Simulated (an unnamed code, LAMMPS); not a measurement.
# Gap against volume in glassy 96GeO2-4K2O (mol %) (81 atoms)

Density of this cell: 3.82 g/cm³. The cell holds 81 atoms: 26 Ge, 2 K and 53 O. Cell: a = 11.086 Å, b = 10.329 Å, c = 10.704 Å, α = 91.6°, β = 88.0°, γ = 89.6°. The starting structure: 81 atoms (26 Ge, 2 K, 53 O) placed at random at 3.63 g/cm³, melted at 4000 K for 10 ps at fixed volume with the Morse and Coulomb pair potential with partial charges (Pedone, Malavasi, Menziani, Cormack and Segre, J. Phys. Chem. B 110, 11780 (2006)). Quenched from 4000 K to 300 K at 20 K/ps and fixed volume, held 10 ps at zero pressure.

Calculated with the unnamed code: Kohn-Sham DFT, PBE, PAW (set soft_2), plane waves; cutoff 420 eV, Γ point, fixed occupations. The relaxed cell was scaled evenly and the atoms were relaxed at each volume. The gap is that between the highest filled and the lowest empty Kohn-Sham level on the run's k-points.

| volume (Å³/atom) | gap (eV) |
| --- | --- |
| 13.606 | 2.492 |
| 14.210 | 2.430 |
| 14.664 | ? |
| 15.117 | 2.313 |
| 15.571 | 2.227 |
| 16.025 | 2.245 |

**Question.** Fit a straight line in ln V to the rows given and interpolate to the withheld row.

**Working.**

A volume deformation potential makes the spacing linear in u = ln(V/V0), with V0 = 15.117 Å³ the relaxed volume; v is the spacing.

```
u = ln(V/V0)  v (eV)
   -0.105361  2.4922
  -0.0618749  2.4299
           0   2.313
   0.0295595  2.2272
   0.0582690  2.2454
```

With n = 5: mean u = -0.0158816, mean v = 2.34154, Σ(u − ū)² = 0.017937, Σ(u − ū)(v − v̄) = -0.030323. Slope b = -0.030323 / 0.017937 = -1.6905; intercept a = v̄ − b ū = 2.3147.

At the withheld volume u = -0.03046, and v = a + b u.

Prediction at 14.664: 2.366 eV. The run gave 2.400 eV, so the fit is low by 0.034 eV (1.4 % of the value).

The slope, -1.69 eV, says that the spacing narrows on expansion. Among the rows given, the largest miss of the fit is at 15.571, by 0.038 eV (14 % of the range of the table).

Limits: The table spans 16 % in volume, wide for a linear law. Semilocal functionals tend to put gaps under measured ones. Only the Γ point is sampled. Atoms move by up to 0.6 Å in these relaxations, so the structure changes along the series. Defect or tail levels can set the spacing of a disordered cell.

Wall times in the study that this comes from, which may hold more runs than are used here (unnamed code, PBE, K2Ge26O53, 81 atoms, k-mesh 1×1×1, cutoff 420 eV), all on 4 threads of Arm Neoverse V1, shared host:

| run | runs | wall time |
| --- | --- | --- |
| SCF and DOS | 1 | 27 s |
| relaxation of atoms | 5 | 91 s to 5.3 min each |

[Logs are printed without paths, hosts, clocks, repeated set-up lines and the standing remarks that a program may print on its own settings, such as how far it seeks lower states.]

[Hosts, paths, dates, database ids (printed as entryN), source tags and the programs' standing remarks are cut or masked in the printed files.]
